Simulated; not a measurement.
## Collinear magnetic orders of MnGa4

A self-consistent run ends on one state, which hangs on the start. Several orders of MnGa4 are therefore started and their energies compared.

Calculated with an electronic-structure code; PBE; plane-wave spin-polarised DFT, collinear, PAW, self-consistent single point; PAW set soft_1.

**Measured values to reproduce.**

“Antiferromagnetic ground state in the MnGa4 intermetallic compound” (2018, arxiv:1802.03256) reports for MnGa4, cubic PtHg4 type, by neutron powder diffraction (annealed stoichiometric polycrystalline sample, 1.5 K): moment (ordered moment per Mn) 0.8 ± 0.03 μB.

In doubt: couplings from runs with rigid moments are approximate, which bears on exchange couplings and what follows from them.

## Step 1: The starting structure

The structure is cubic, space group Im-3m (No. 229). The conventional cell has a = 5.544 Å, b = 5.544 Å, c = 5.544 Å, α = 90.00°, β = 90.00°, γ = 90.00°. Nearest to Mn lie 8 Ga at 2.40 Å. Nearest to Ga lie 2 Mn at 2.40 Å. Farther neighbours are not listed.

## Step 2: Start 1: ferro +

A self-consistent run from these starting moments shows which magnetic state they lead to.

All moments start parallel, the simplest order.

File input.yaml:

```yaml
crystal:
  lattice:
    - [-2.77186439, 2.77186439, 2.77186439]
    - [2.77186439, -2.77186439, 2.77186439]
    - [2.77186439, 2.77186439, -2.77186439]
  atoms:
    - { symbol: Mn, position: [0.0, 0.0, 0.0], spin: 3.5 }
    - { symbol: Ga, position: [0.0, 0.0, 0.5] }
    - { symbol: Ga, position: [0.0, 0.5, 0.0] }
    - { symbol: Ga, position: [0.5, 0.0, 0.0] }
    - { symbol: Ga, position: [0.5, 0.5, 0.5] }
magnetization:
  spin_polarized: true
kpoints:
  mp_grid: { grid: [8, 8, 8] }
hamiltonian:
  xc: pbe
  pseudopotentials: { kind: paw, paw: { folder: soft_1 } }
scf:
  occupations: { method: fermi_dirac, width: 0.05 }
  lower_state_search: "off"
checkpoint:
  write: ground.run
  compress: false
  write_wavefunctions: false
  write_every: 100000
```

Command:

```bash
$ dft run input.yaml --threads 4 --pin off --max-ram 8192MiB --backend cpu --events-out ev --progress --plain --runs-dir out
```

Numbers of over 12 decimals in the logs are rounded to 6 here.

The log of the run:

```text
Engine: dft, aarch64-unknown-linux-gnu
Pseudopotentials: kind: paw
Pseudopotential: Mn, paw, valence charge 15, recommended cutoff 420 eV (normal), soft_1/Mn.paw
Pseudopotential: Ga, paw, valence charge 13, recommended cutoff 420 eV (normal), soft_1/Ga.paw
Functional definition: PBE
  parameter kappa = 0.804
  parameter beta = 0.066725
  exchange = pbe_x(kappa = kappa, mu = beta*pi^2/3)
  correlation = pbe_c(beta = beta)
Crystal: 5 atoms, lattice volume = 85.188 Å³
Basis set: ecut = 420 eV, 1601 PW (Γ)
Bands: 43, of which v1, the nominal top of the filled ones, is band 34 counted from 1 (33 counted from 0)
Symmetry: 48 space group operations
Space group: Im-3m (ITA 229), of the structure as read, at distance tolerance 4.4e-5 Å
Magnetic group: BNS 229.140 (UNI 1642), of the structure as read, at distance tolerance 4.4e-5 Å
k-points: 29 of 512
Non-local potential: Mn, projectors of the file, l = 0: 3, l = 1: 2, l = 2: 3, l = 3: 1
Non-local potential: Ga, projectors of the file, l = 0: 2, l = 1: 2, l = 2: 3, l = 3: 1
PAW form: soft (Blöchl's): semilocal exchange-correlation on the pseudo side does not see the compensation charge
PAW one-centre angular grid: Mn, 590 points (default); XC on 64 Gauss nodes
PAW one-centre angular grid: Ga, 590 points (default); XC on 64 Gauss nodes
Initial density: superposition of atomic densities (chi_scale 0.1, normalization cell)
Starting moments: Σ|m| = 3.5 μB on 1 of 5 sites
Initial wavefunctions: pseudopotential atomic-orbital guess
Functional: x = pbe(κ = 0.804, μ = 0.219515), c = pbe(β = 0.066725)
SCF iter   1: F=—  HF=-19034.494253 eV  |F-HF|=—  |Δ(HF+E_count)|=         —  Δρ=1.51e-1 (↑2.50e-2 ↓1.51e-1)  dr2=3.59e1  dr2_m=3.97e0  M=1.000 μB ∫|m|=1.833 μB  β_m=0.30  ethr=3.10e-3  ⟨swp⟩=6.6  Hψ=8872  notcnv=0  defer=1
preconditioner: auto → Kerker (q_TF=auto, 2.621 Å⁻¹)  [metal: Δε(μ)=0.033 eV  Ē_g=14.612 eV  σ=0.050 eV  W_gap=0.16  n_scr=18 (ndim 8)  ℏωp=30.9 eV  f_vac=0.000  D(μ)=1.59/eV (n_scr^D=12)]
spin=Collinear: Kerker preconditioning applied to the charge; magnetization (m = ρ↑ − ρ↓) channel mixes plain (no charge-response kernel on spin).
SCF iter   2: F=—  HF=-19032.410442 eV  |F-HF|=—  |Δ(HF+E_count)|=    2.08e0  Δρ=1.13e-1 (↑1.13e-1 ↓3.44e-2)  dr2=5.54e0  dr2_m=3.53e0  M=0.937 μB ∫|m|=2.294 μB  β_m=0.30  ethr=3.10e-3  ⟨swp⟩=3.3  Hψ=5690  notcnv=0  defer=163
Mixer restart at iter 2: flushing history
spin-set hold released at iteration 2 (the charge has settled, or the pull on large starting moments outlasts its swing): the magnetisation degrees of freedom join the quasi-Newton model from the next iteration; the mixer history was flushed
SCF iter   3: F=—  HF=-19032.057845 eV  |F-HF|=—  |Δ(HF+E_count)|=   3.53e-1  Δρ=7.29e-2 (↑2.77e-2 ↓7.29e-2)  dr2=6.13e0  dr2_m=1.72e0  M=0.985 μB ∫|m|=2.061 μB  β_m=0.35  ethr=3.10e-3  ⟨swp⟩=3.0  Hψ=5537  notcnv=0  defer=159
SCF iter   4: F=—  HF=-19031.884617 eV  |F-HF|=—  |Δ(HF+E_count)|=   1.73e-1  Δρ=6.41e-2 (↑6.41e-2 ↓2.24e-2)  dr2=1.73e0  dr2_m=1.23e0  M=0.848 μB ∫|m|=1.922 μB  β_m=0.18  ethr=3.10e-3  ⟨swp⟩=2.9  Hψ=3319  notcnv=0  defer=168
SCF iter   5: F=—  HF=-19031.751116 eV  |F-HF|=—  |Δ(HF+E_count)|=   1.34e-1  Δρ=3.12e-2 (↑3.12e-2 ↓2.21e-2)  dr2=4.42e-1  dr2_m=4.95e-1  M=0.802 μB ∫|m|=1.663 μB  β_m=0.49  ethr=2.58e-3  ⟨swp⟩=2.5  Hψ=3484  notcnv=0  defer=164
SCF iter   6: F=—  HF=-19031.782744 eV  |F-HF|=—  |Δ(HF+E_count)|=   3.16e-2  Δρ=1.13e-2 (↑1.13e-2 ↓5.88e-3)  dr2=3.04e-1  dr2_m=6.91e-3  M=0.694 μB ∫|m|=1.056 μB  β_m=0.51  ethr=6.59e-4  ⟨swp⟩=2.9  Hψ=4298  notcnv=0  defer=160
SCF iter   7: F=—  HF=-19031.767287 eV  |F-HF|=—  |Δ(HF+E_count)|=   1.55e-2  Δρ=2.83e-3 (↑1.20e-3 ↓2.83e-3)  dr2=5.78e-3  dr2_m=1.56e-3  M=0.691 μB ∫|m|=0.963 μB  β_m=0.67  ethr=4.54e-4  ⟨swp⟩=2.1  Hψ=3092  notcnv=0  defer=156
SCF iter   8: F=—  HF=-19031.769511 eV  |F-HF|=—  |Δ(HF+E_count)|=   2.22e-3  Δρ=1.42e-3 (↑8.28e-4 ↓1.42e-3)  dr2=1.32e-3  dr2_m=6.65e-4  M=0.685 μB ∫|m|=0.929 μB  β_m=0.78  ethr=8.62e-6  ⟨swp⟩=2.1  Hψ=4407  notcnv=0  defer=142
SCF iter   9: F=—  HF=-19031.770244 eV  |F-HF|=—  |Δ(HF+E_count)|=   7.33e-4  Δρ=1.05e-3 (↑1.05e-3 ↓3.59e-4)  dr2=1.89e-3  dr2_m=1.34e-4  M=0.679 μB ∫|m|=0.895 μB  β_m=0.77  ethr=1.97e-6  ⟨swp⟩=2.0  Hψ=4254  notcnv=0  defer=142
SCF iter  10: F=—  HF=-19031.770423 eV  |F-HF|=—  |Δ(HF+E_count)|=   1.79e-4  Δρ=7.32e-4 (↑7.32e-4 ↓4.97e-4)  dr2=1.47e-3  dr2_m=1.88e-5  M=0.676 μB ∫|m|=0.876 μB  β_m=0.88  ethr=1.97e-6  ⟨swp⟩=2.0  Hψ=2893  notcnv=0  defer=142
SCF iter  11: F=—  HF=-19031.770385 eV  |F-HF|=—  |Δ(HF+E_count)|=   3.79e-5  Δρ=7.44e-5 (↑7.44e-5 ↓3.52e-5)  dr2=6.60e-6  dr2_m=1.66e-6  M=0.675 μB ∫|m|=0.872 μB  β_m=0.94  ethr=1.97e-6  ⟨swp⟩=1.3  Hψ=2391  notcnv=0  defer=142
SCF iter  12: F=—  HF=-19031.770385 eV  |F-HF|=—  |Δ(HF+E_count)|=   1.05e-7  Δρ=2.20e-5 (↑1.57e-5 ↓2.20e-5)  dr2=4.16e-7  dr2_m=2.06e-7  M=0.674 μB ∫|m|=0.871 μB  β_m=0.97  ethr=9.85e-9  ⟨swp⟩=2.0  Hψ=3594  notcnv=0  defer=142
SCF iter  13: F=—  HF=-19031.770385 eV  |F-HF|=—  |Δ(HF+E_count)|=   4.46e-7  Δρ=3.40e-5 (↑3.40e-5 ↓2.37e-5)  dr2=3.30e-6  dr2_m=2.34e-8  M=0.674 μB ∫|m|=0.870 μB  β_m=0.97  ethr=1.49e-10  ⟨swp⟩=3.0  Hψ=6410  notcnv=0
SCF iter  14: F=-19031.770385 eV  HF=-19031.770385 eV  |F-HF|=4.83e-9  |Δ(HF+E_count)|=   2.03e-7  Δρ=2.46e-6 (↑2.46e-6 ↓2.42e-6)  dr2=1.63e-8  dr2_m=8.57e-10  M=0.674 μB ∫|m|=0.870 μB  ethr=1.49e-10  ⟨swp⟩=1.5  Hψ=7042  notcnv=0
SCF 1 converged in 14 iterations: F = -19031.770385 eV  dr2 = 1.63e-8
  greatest PAW one-centre occupation: 1.000 electrons in one spin orbital (limit 2), on the Mn atom at site 0 (counted from 0), in its partial waves of l = 0
SCF converged after 14 iterations
Magnetization: 0.6741 μB (33.8370 up, 33.1630 down)
Absolute magnetization: 0.8637 μB (∫|ρ↑−ρ↓|, with the PAW one-centre terms)
Spin contamination: 0.0351 ħ² per cell (⟨S²⟩ above its minimum at these occupations)
Per-site moments (μB) at R_I (Å): [(0.687341, 0.990208), (-0.00888084, 0.990208), (-0.00888084, 0.990208), (-0.00888084, 0.990208), (-0.00888084, 0.990208)]
Free energy (F): -19031.770385 eV
Harris-Foulkes:  -19031.770385 eV  (|F-HF|=4.83e-9)
Internal energy: -19031.754957 eV  (E = F + TS)
E sigma→0 (E₀):  -19031.762671 eV
Entropy (-TS):   -0.015428 eV (-3.086 meV/atom)
Fermi energy:    11.165957 eV
--- Per-component energies (eV) ---
  E_band       = -372.190535
  E_kinetic    = 771.237211
  E_local      = -7854.269465  (includes V_loc(G=0)·N_el)
  E_nonlocal   = 76.945366
  E_hartree    = 4479.306215
  E_xc         = -366.691852
  E_vxc        = -368.810072  (∫ρ·V_xc dr)
  E_paw        = -9280.499650  (= ΣΔE_a)
  E_vpaw       = -1955.907000  (= ΣTr[D̂ρ^β])
  E_aug_tail   = -0.000830  (compensation charges beyond the density's cutoff)
  E_ewald      = -6857.781953
  E_smearing   = -0.015428  (= −TS)
  E_closure    = -0.000000  (closes the sum)
  Σ components = -19031.770385   (vs F -19031.770385, Δ=0.00e0)
```

Elapsed: 8.4 s, on 4 threads of Arm Neoverse N1, shared host; peak memory 0.48 GiB; 32 s of CPU time.

Reading the cycles: dr2 is the Hartree energy of the density residual (eV), the measure of convergence; HF is the Harris–Foulkes estimate of the energy, which meets the free energy F at convergence.

Site moment by atom:

```tsv
atom	site moment (μB)
Mn1	0.687
Ga2	-0.009
Ga3	-0.009
Ga4	-0.009
Ga5	-0.009
```

The run ends ferromagnetic, with moments up to 0.687 μB.

## Step 3: Run 2 (antiferro q=(1/2,1/2,1/2) +−)

Wavevectors q are in fractions of the reciprocal vectors of the first cell as typed.

Opposed moments come next; the k mesh has the same density, so that energies compare.

The cell is doubled to 10 atoms to hold this order.

input.yaml, the sections that differ from step 2:

```yaml
crystal:
  lattice:
    - [-5.54372878, 5.54372878, 5.54372878]
    - [0.0, 0.0, 5.54372878]
    - [0.0, 5.54372878, 0.0]
  atoms:
    - { symbol: Mn, position: [0.0, 0.0, 0.0], spin: 3.5 }
    - { symbol: Mn, position: [0.5, 0.0, 0.0], spin: -3.5 }
    - { symbol: Ga, position: [0.75, 0.0, 0.5] }
    - { symbol: Ga, position: [0.25, 0.0, 0.5] }
    - { symbol: Ga, position: [0.75, 0.5, 0.0] }
    - { symbol: Ga, position: [0.25, 0.5, 0.0] }
    - { symbol: Ga, position: [0.25, 0.0, 0.0] }
    - { symbol: Ga, position: [0.75, 0.0, 0.0] }
    - { symbol: Ga, position: [0.75, 0.5, 0.5] }
    - { symbol: Ga, position: [0.25, 0.5, 0.5] }
kpoints:
  mp_grid: { grid: [4, 8, 8] }
# magnetization, hamiltonian, scf, checkpoint: as in step 2
```

The log of the run:

```text
[...]
Crystal: 10 atoms, lattice volume = 170.375 Å³
Basis set: ecut = 420 eV, 3287 PW (Γ)
Bands: 85, of which v1, the nominal top of the filled ones, is band 67 counted from 1 (66 counted from 0)
Symmetry: 48 space group operations
[...]
k-points: 19 of 256
[...]
Starting moments: Σ|m| = 7 μB on 2 of 10 sites
Starting magnetic order: antiferromagnet; a translation exchanges its spin sublattices: spin-degenerate at every k-point
[...]
SCF iter   1: F=—  HF=-38068.789726 eV  |F-HF|=—  |Δ(HF+E_count)|=         —  Δρ=1.04e-1 (↑1.04e-1 ↓1.04e-1)  dr2=6.47e1  dr2_m=7.68e0  M=0.000 μB ∫|m|=3.631 μB  β_m=0.30  ethr=3.10e-3  ⟨swp⟩=5.9  Hψ=5436  notcnv=0  defer=20
[...]
SCF iter  15: F=-38063.619614 eV  HF=-38063.619614 eV  |F-HF|=1.84e-8  |Δ(HF+E_count)|=   3.73e-8  Δρ=1.80e-6 (↑1.80e-6 ↓1.80e-6)  dr2=2.36e-8  dr2_m=1.23e-11  M=0.000 μB ∫|m|=2.839 μB  ethr=7.46e-11  ⟨swp⟩=7.9  Hψ=5454  notcnv=0
SCF 1 converged in 15 iterations: F = -38063.619614 eV  dr2 = 2.36e-8
[...]
SCF converged after 15 iterations
Magnetization: 0.0000 μB (67.0000 up, 67.0000 down)
Absolute magnetization: 2.8552 μB (∫|ρ↑−ρ↓|, with the PAW one-centre terms)
[...]
Per-site moments (μB) at R_I (Å): [(1.107920, 0.990208), (-1.107920, 0.990208), (-2.1686252364564906e-17, 0.990208), (2.359982826816313e-17, 0.990208), (-3.88941633964043e-17, 0.990208), (4.0807739300002554e-17, 0.990208), (1.2521599532885735e-17, 0.990208), (1.4933936006204837e-16, 0.990208), (-4.148165662938955e-17, 0.990208), (3.956808072579129e-17, 0.990208)]
Free energy (F): -38063.619614 eV
[...]
Internal energy: -38063.603767 eV  (E = F + TS)
E sigma→0 (E₀):  -38063.611691 eV
Entropy (-TS):   -0.015847 eV (-1.585 meV/atom)
Fermi energy:    11.172078 eV
[...]
```

It took 13 s on 4 threads; peak memory 0.86 GiB.

Site moment by atom:

```tsv
atom	site moment (μB)
Mn1	1.11
Mn2	-1.11
Ga3	0.00
Ga4	0.00
Ga5	0.00
Ga6	0.00
Ga7	0.00
Ga8	0.00
Ga9	0.00
Ga10	0.00
```

The run ends antiferromagnetic, with moments up to 1.11 μB, 7.88 meV an atom below the first run in free energy.

## Step 4: Run 3 (antiferro q=(0,0,1/2) +−)

A self-consistent run from these starting moments shows which magnetic state they lead to.

This order needs a doubled cell of 10 atoms.

This run holds the same structure in another cell (a 9.602 → 4.801 Å, b 5.544 → 4.801 Å, c 5.544 → 9.602 Å, α 90.0 → 109.5°, β 54.7 → 109.5°, γ 54.7 → 109.5°).

input.yaml, the sections that differ from step 3:

```yaml
crystal:
  lattice:
    - [-2.77186439, 2.77186439, 2.77186439]
    - [2.77186439, -2.77186439, 2.77186439]
    - [5.54372878, 5.54372878, -5.54372878]
  atoms:
    - { symbol: Mn, position: [0.0, 0.0, 0.0], spin: 3.5 }
    - { symbol: Mn, position: [0.0, 0.0, 0.5], spin: -3.5 }
    - { symbol: Ga, position: [0.0, 0.0, 0.25] }
    - { symbol: Ga, position: [0.0, 0.0, 0.75] }
    - { symbol: Ga, position: [0.0, 0.5, 0.0] }
    - { symbol: Ga, position: [0.0, 0.5, 0.5] }
    - { symbol: Ga, position: [0.5, 0.0, 0.0] }
    - { symbol: Ga, position: [0.5, 0.0, 0.5] }
    - { symbol: Ga, position: [0.5, 0.5, 0.25] }
    - { symbol: Ga, position: [0.5, 0.5, 0.75] }
kpoints:
  mp_grid: { grid: [8, 8, 4] }
# magnetization, hamiltonian, scf, checkpoint: as in step 3
```

The log of the run:

```text
[...]
Crystal: 10 atoms, lattice volume = 170.375 Å³
Basis set: ecut = 420 eV, 3275 PW (Γ)
Bands: 85, of which v1, the nominal top of the filled ones, is band 67 counted from 1 (66 counted from 0)
Symmetry: 8 space group operations
[...]
k-points: 55 of 256
[...]
Starting moments: Σ|m| = 7 μB on 2 of 10 sites
[...]
Free energy (F): -38063.479721 eV
[...]
Internal energy: -38063.422851 eV  (E = F + TS)
E sigma→0 (E₀):  -38063.451286 eV
Entropy (-TS):   -0.056870 eV (-5.687 meV/atom)
Fermi energy:    11.247219 eV
[...]
[key lines of the parts left out:]
SCF converged after 20 iterations
Magnetization: 0.0000 μB (67.0000 up, 67.0000 down)
```

Run time: 37 s. Hardware: 4 threads; peak memory 1.2 GiB; 2.4 min of CPU time.

Site moment by atom:

```tsv
atom	site moment (μB)
Mn1	0.459
Mn2	-0.459
Ga3	0.000
Ga4	0.000
Ga5	-0.009
Ga6	0.009
Ga7	-0.009
Ga8	0.009
Ga9	0.000
Ga10	0.000
```

The run ends antiferromagnetic, with moments up to 0.459 μB, 6.10 meV an atom above the first run in free energy.

## Step 5: The states side by side

Lowest of the starts tried; no proof of the ground state. Ranking, by row:

```tsv
typed order	final state	order kept	energy over the lowest (meV an atom)	energy (meV a magnetic atom)	largest moment (μB)	net moment (μB a cell)	atoms
antiferro q=(1/2,1/2,1/2) +-	antiferromagnetic	yes	0	0	1.108	0	10
ferro +	ferromagnetic	yes	7.884	39.42	0.687	0.674	5
antiferro q=(0,0,1/2) +-	antiferromagnetic	yes	13.99	69.95	0.459	0	10
```

## Step 6: Check by the couplings

Couplings from a run on the lowest state (rigid moments), the nearest shells, then any above a tenth of the largest J:

```tsv
pair	distance (Å)	mean J (meV)	range within the shell (meV)
Mn–Mn	4.80	-3.33	0
Mn–Mn	5.54	5.66	0
Mn–Mn	7.84	-0.0411	0
Mn–Mn	9.19	-0.113	0
```

With E = −Σ J e·e over ordered pairs, summed pair by pair out to 9.60 Å, the orders cost (meV a magnetic atom):

```tsv
typed order	self-consistent	from the couplings
antiferro q=(1/2,1/2,1/2) +-	0.0	0.0
ferro +	39.4	58.7
antiferro q=(0,0,1/2) +-	69.9	73.9
```

## Step 7: Outcome

| Property | Result |
| --- | --- |
| lowest state found | antiferromagnetic (typed antiferro q=(1/2,1/2,1/2) +−) |
| largest site moment in that state | 1.11 μB |
| net moment a cell in that state | 0 μB |
| next state | ferromagnetic, 39.4 meV a magnetic atom higher |

Of the runs that finished, the antiferromagnetic state from the start «antiferro q=(1/2,1/2,1/2) +−» lies lowest, with moments up to 1.11 μB, 39 meV a magnetic atom below the next, a ferromagnetic state. The couplings rank the orders as the self-consistent runs do; the largest miss is 19.2 meV, on an order at 39.4 meV.

What this leaves open: Only free energies at a smearing of 0.05 eV are compared; with states at the Fermi level the differences shift at zero width. Only 3 distinct end states were reached, which is no proof of the ground state: further patterns and wavevectors are not in the ranking. Computed site moments are spin alone, inside a sphere; measured ones hold the orbital part as well. The cell is a computed entry of a database, at its computed volume; whether it is the phase that this substance takes at low temperature was not checked, so the results belong to this structure alone. The program's own search for lower states was off in the run that this rests on.

Comparison with the measured values:

```
        quantity  measured             PBE
moment (Mn) (μB)       0.8  1.11 (+38.5 %)
```

Measured values from arxiv:1802.03256 (2018).

How well it matches: The moment is off by +38.5 %. No cell relaxation is part of this session.

[Logs and program files are shortened in this print: banners, set-up blocks, solver, clock and traceback lines can be left out without a mark of their own.]

[Logs are printed without paths, hosts, clocks, repeated set-up lines and the standing remarks that a program may print on its own settings, such as how far it seeks lower states.]

[Hosts, paths, dates, database ids (printed as entryN), source tags and the programs' standing remarks are cut or masked in the printed files.]

[Where a cell is said to come from a database of computed structures, the database is the Materials Project.]
